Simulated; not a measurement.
# ZnO (P6_3mc): V_Zn, q = +1, part 2 of 2

Aim: the structure, spin and electronic states of V_Zn in ZnO (P6_3mc) with charge +1. The model is a cell of 72 host atoms with 1 Zn taken out.

Plane-wave PAW DFT, r2SCAN; relaxation and single points of a defect supercell at fixed charge in a uniform background.

So far: Set-up; Relaxing the atoms, r2SCAN.

### Step 3. Single point

Level of this step: plane-wave PAW DFT, r2SCAN; single point of a charged defect supercell on the structure relaxed with r2SCAN; PAW set soft_1.

The relaxed structure is kept and the sampling changed to a 2×2×2 shifted mesh. This run also reports how far each state near the gap is spread, and the spin density at the nuclei.

The sampling is now a 2×2×2 shifted mesh.

File qp1_M1.point/input.yaml:

```yaml
crystal:
  checkpoint: "../qp1_M1.relax.run"
  host: checkpoint
total_charge: 1
basis:
  ecutwfc: 500
  xc_grid: 2
hamiltonian:
  xc: r2scan
  pseudopotentials: { kind: paw, paw: { folder: soft_1 } }
kpoints:
  mp_grid: { grid: [2, 2, 2], shift: [0.5, 0.5, 0.5] }
magnetization:
  spin_polarized: true
  initial_magnetization: 1
  spin_locking: { lock_magnetization: hard }
scf:
  occupations: { method: fermi_dirac, width: 0.01 }
  max_iter: 100
output:
  forces: true
  eigenvalues: true
  charged_corrections:
    epsilon: [5.3, 5.3, 5.34]
    static_epsilon: [10.07, 10.07, 10.93]
    defect_position: [0.444444, 0.555556, 0.500209]
  eigenstates: { localisation: true }
  populations: true
  efg: {}
checkpoint:
  read: "../qp1_M1.relax.run"
  write: "../qp1_M1.point.run"
  compress: false
  write_wavefunctions: false
  write_every: 100000
```

Run with:

```
dft run input.yaml --threads 8 --pin off --max-ram 15073MiB --backend cpu --events-out ev --progress --plain --runs-dir out
```

Numbers of over 12 decimals in the logs are rounded to 6 here.

The program printed:

```text
[...]
crystal.checkpoint: the structure is that of <dir>, a `relax` run, at its step 6: its result, under r2scan at a charge of 1 e; 71 atoms read, 0 with a starting moment; crystal.structure_sha256 for this input is
[...]
Crystal: 71 atoms, lattice volume = 812.558 Å³
Basis set: ecut = 500 eV, 20719 PW (Γ), exchange–correlation on 144×144×150 points (8 copies of the dense FFT grid, shifted against one another)
Bands: 389, of which v1, the nominal top of the filled ones, is band 318 counted from 1 (317 counted from 0)
Symmetry: 1 space group operations
[...]
k-points: 4 of 8 (time reversal used)
[...]
Stability of the state it starts from, as read at its close in the collinear treatment: not read, because the mixer in use, unlike msr1, does not test its closes by its own steps (another_mixer); its run was given moments
Starting moments: Σ|m| = 1 μB on 71 of 71 sites; this step starts from the density that it was given
[...]
SCF iter  15: F=-136892.205608 eV  HF=-136892.205608 eV  |F-HF|=6.69e-9  |Δ(HF+E_count)|=   2.85e-9  Δρ=8.48e-7 (↑8.16e-7 ↓8.48e-7)  dr2=1.30e-8  dr2_τ=1.55e-10  dr2_m=2.71e-10  M=1.000 μB ∫|m|=1.918 μB  ethr=5.39e-12  ⟨swp⟩=3.0  Hψ=7204  notcnv=0
SCF 1 converged in 15 iterations: F = -136892.205608 eV  dr2 = 1.30e-8
[...]
this state was not tested for a lower state beside it, because the mixer in use, unlike msr1, does not test its closes by its own steps (another_mixer; see scf.mixing.algorithm and scf.lower_state_search)
SCF converged after 15 iterations
Magnetization: 1.0000 μB (318.0000 up, 317.0000 down)
Absolute magnetization: 1.9504 μB (∫|ρ↑−ρ↓|, with the PAW one-centre terms)
[...]
Per-site moments (μB) at R_I (Å): [(-0.00166392, 0.800461), (-0.00336696, 0.801272), (-0.000877606, 0.798827), [... 68 left out ...]
Free energy (F): -136892.205608 eV
[...]
Internal energy: -136892.201468 eV  (E = F + TS)
E sigma→0 (E₀):  -136892.203538 eV
Entropy (-TS):   -0.004140 eV (-0.058 meV/atom)
Fermi energy:    7.042491 (↑ 7.042491, ↓ 7.082313) eV
[...]
--- Forces (eV/Å), atoms counted from 1 ---
  atom   1  Zn     0.03674851    -0.01273908     0.00603929
  atom   2  Zn    -0.00527449     0.03555509    -0.01761071
  [... 6 atoms left out ...]
  atom   9  Zn     0.05603293    -0.02815916    -0.03106171
  [... 1 atom left out ...]
  atom  11  O      0.03858185    -0.03304668    -0.01691014
  [... 1 atom left out ...]
  atom  13  Zn     0.08618203     0.05536745    -0.00008187
  [... 19 atoms left out ...]
  atom  33  Zn     0.02024491    -0.02089638     0.04680958
  [... 1 atom left out ...]
  atom  35  O      0.01886445    -0.02794043    -0.01066433
  [... 1 atom left out ...]
  atom  37  Zn    -0.06844843     0.02621827    -0.03906055
  [... 1 atom left out ...]
  atom  39  O     -0.02058273    -0.01857646     0.06292662
  atom  40  Zn     0.02137307     0.00259368     0.02289300
  [... 1 atom left out ...]
  atom  42  O      0.03332813     0.04022105     0.00534765
  [... 1 atom left out ...]
  atom  44  Zn    -0.01827817    -0.07823593    -0.05492386
  [... 27 atoms left out ...]
  max |Σ_I F_I| component: 1.06e-3 eV/Å
--- PAW observables at the nuclei: V_zz in 10²¹ V/m², potentials from the cell's mean, atoms counted from 1 ---
  [... 16 lines on atoms farther from the defect left out ...]
  atom   9  Zn V_zz =    -2.896563   η = 0.1861   by run symmetry: allowed
            electrostatic potential = -3946.016854 V   contact ρ = 169867.484389 e/Å³   contact ρ_s (e/Å³): all electrons -0.300652, valence -0.276637
  [... 2 lines on atoms farther from the defect left out ...]
  atom  11  O  V_zz =    -1.155371   η = 0.3808   by run symmetry: allowed
[...]
atom  13  Zn V_zz =    +3.029311   η = 0.8214   by run symmetry: allowed
[...]
atom  33  Zn V_zz =    -2.575631   η = 0.2814   by run symmetry: allowed
[...]
atom  35  O  V_zz =    -1.042435   η = 0.9383   by run symmetry: allowed
[...]
atom  37  Zn V_zz =    +2.849715   η = 0.9348   by run symmetry: allowed
[...]
atom  39  O  V_zz =    -0.939998   η = 0.4731   by run symmetry: allowed
[...]
atom  40  Zn V_zz =    -2.610080   η = 0.2706   by run symmetry: allowed
[...]
atom  42  O  V_zz =    -0.843862   η = 0.9271   by run symmetry: allowed
[...]
atom  44  Zn V_zz =    +2.599644   η = 0.9591   by run symmetry: allowed
[...]
F Makov-Payne    = n/a  (the rows are of the electrons' constant alone; dft place-levels tells what screens the charge)
[...]
--- Band table (eV; the first three rows and the last of 8) ---
[...]
[... further k-points left out ...]
--- Löwdin populations: 71 sites ---
  site symbol       q [e]    m [muB]
     0     Zn     10.4985    -0.0011
     1     Zn     10.4961    -0.0021
  [... 6 atoms left out ...]
     8     Zn     10.4798     0.0082
  [... 1 atom left out ...]
    10      O      7.1729     0.2102
  [... 1 atom left out ...]
    12     Zn     10.4750     0.0039
  [... 19 atoms left out ...]
    32     Zn     10.4768     0.0101
  [... 1 atom left out ...]
    34      O      7.1550     0.2469
  [... 1 atom left out ...]
    36     Zn     10.4744     0.0049
  [... 1 atom left out ...]
    38      O      7.1652     0.1886
    39     Zn     10.4783     0.0089
  [... 1 atom left out ...]
    41      O      7.1627     0.2283
  [... 1 atom left out ...]
    43     Zn     10.4747     0.0041
  [... 27 atoms left out ...]
  spilling = 0.009058 (of n_electrons = 635.000000)
```

It took 4 min on 8 threads of Arm Neoverse V2, shared host; peak memory 13 GiB; 28 min of CPU time.

Under r2SCAN at a 2×2×2 shifted mesh the largest force component on this structure is 0.09 eV/Å.

States next to the filling edge at the first k-point, on the run's own zero (eigenstates.tsv). The participation number counts the atoms that a state is spread over, of 71; bands count from 0.

```csv
spin,band,energy (eV),occupation,participation,largest share on,share
down,311,6.766,1.00,41.9,O35,0.08
down,312,6.789,1.00,55.4,O42,0.04
down,313,6.817,1.00,48.1,O39,0.06
down,314,6.866,1.00,52.6,O42,0.05
down,315,6.935,1.00,35.2,O11,0.11
down,316,6.989,1.00,30.9,O11,0.12
down,317,7.133,0.01,12.1,O39,0.24
down,318,7.243,0.00,11.8,O35,0.23
down,319,10.092,0.00,69.6,O54,0.02
down,320,10.941,0.00,58.4,O62,0.03
down,321,11.045,0.00,57.2,Zn34,0.03
up,313,6.764,1.00,58.9,O35,0.04
up,314,6.783,1.00,48.1,O42,0.04
up,315,6.795,1.00,58.4,O39,0.04
up,316,6.825,1.00,56.4,O11,0.04
up,317,6.948,1.00,61.9,O39,0.03
up,318,7.022,0.88,62.3,O39,0.03
up,319,10.075,0.00,69.6,O54,0.02
up,320,10.925,0.00,58.5,O62,0.02
up,321,11.021,0.00,57.2,Zn34,0.03
up,322,11.273,0.00,67.1,O4,0.02
up,323,11.866,0.00,56.2,O27,0.03
```

Löwdin populations of the atoms near the centre, and their excess over far atoms of the same element, which can also hold differences between inequivalent host sites (the log counts sites from 0):

```csv
atom,distance from the centre (Å),electrons,excess
O39,1.99,7.165,-0.131
O42,2.01,7.163,-0.134
O35,2.04,7.155,-0.141
O11,2.04,7.173,-0.123
Zn13,3.07,10.475,-0.021
Zn40,3.08,10.478,-0.017
Zn37,3.09,10.474,-0.021
Zn33,3.10,10.477,-0.019
```

The largest moments in the atoms' spheres: O35 0.21, O42 0.19, O11 0.18, O39 0.16, O58 0.07, O27 0.06 μB.

Contact couplings A = (2/3) μ0 ge μB gN μN ρs / (2S h), for each element's most abundant magnetic isotope:

| atom | isotope | distance from the centre (Å) | contact spin density (e/Å³) | A (MHz) |
| --- | --- | --- | --- | --- |
| O35 | 17O | 2.04 | 0.256 | -23.0 |
| O42 | 17O | 2.01 | 0.236 | -21.2 |
| O39 | 17O | 1.99 | 0.235 | -21.1 |
| O11 | 17O | 2.04 | 0.214 | -19.2 |
| Zn61 | 67Zn | 3.16 | -0.418 | -17.4 |
| Zn30 | 67Zn | 3.16 | -0.413 | -17.1 |
| Zn45 | 67Zn | 3.14 | -0.401 | -16.6 |
| Zn14 | 67Zn | 3.15 | -0.382 | -15.9 |
| Zn69 | 67Zn | 3.14 | -0.371 | -15.4 |
| Zn33 | 67Zn | 3.10 | -0.349 | -14.5 |

From the caveats of place-levels on the r2SCAN run of this state at a 2×2×2 shifted mesh, each cut to its opening words:

- charge +1 (1 μB): it parts from the run at its places by a charge that spreads by about 1.5 Å along one vector (1.4 Å or more is wide), by the spins about the atoms, where the [...]
- charge +1 (1 μB): a band-filling correction moves a carrier to the host's band edge, which changes its energy by -0.186 eV
- charge +1 (1 μB): its moments are held at its close (magnetization.spin_locking), by a field of 0.020 eV a Bohr magneton, and its energy and levels are of the state that this [...]
- charge +1 (1 μB): flagged: stability check not made

### Step 4. Outcome

- charge: +1
- total moment: 1.00 μB, locked in the input
- energy gained in the first finished relaxation of this state as set up: 1.71 eV, from the randomly displaced start
- largest displacement from the ideal sites: 0.10 Å
- atoms nearest to the centre: O 1.99, O 2.01, O 2.04, O 2.04, Zn 3.07, Zn 3.08, Zn 3.09, Zn 3.10, Zn 3.10, Zn 3.10, Zn 3.14, Zn 3.14 Å
- states at the filling edge: filled in part
- largest moment in an atom's sphere: 0.21 μB on O35; 1 other comes within a tenth of that

In words: At charge +1 the cell relaxes by 1.71 eV from its start (a figure that depends in part on that start) in its first finished relaxation; after the last one (r2SCAN) atoms stand up to 0.10 Å from the ideal sites. place-levels (r2SCAN) holds charge +1 at 1 μB, and puts (+1/0) at 0.00 eV (with band filling) above the valence top, with a gap of 1.30 eV. The energy fell by 1.713 eV from the randomly displaced start; against the sites as typed, O35 ends farthest off, by 0.10 Å, once the mean shift is taken out. Against a neutral run at the same places, place-levels reads the difference in charge as wide (1.47 Å where it is widest against the cell, wide from 1.43 Å); the carrier so read can be that of either run. Under r2SCAN at a 2×2×2 shifted mesh, some levels at the filling edge are filled in part, under a smearing of 0.01 eV. Under r2SCAN at a 2×2×2 shifted mesh, the place-levels run that reads this state adds a band-filling term of -0.19 eV, which it does where it finds carriers beyond a band edge of the host. Keep in mind: r2SCAN makes the gap too small and tends to spread out bound carriers.

[Logs are printed without paths, hosts, clocks, repeated set-up lines and the standing remarks that a program may print on its own settings, such as how far it seeks lower states.]

[Hosts, paths, dates, database ids (printed as entryN), source tags and the programs' standing remarks are cut or masked in the printed files.]

[A defect's name tells the site on which it was built; relaxed atoms can leave that site.]

[For some hosts the program warned that the k-mesh of the response run may be too coarse for force constants and the static dielectric constant; such warnings are not shown here.]
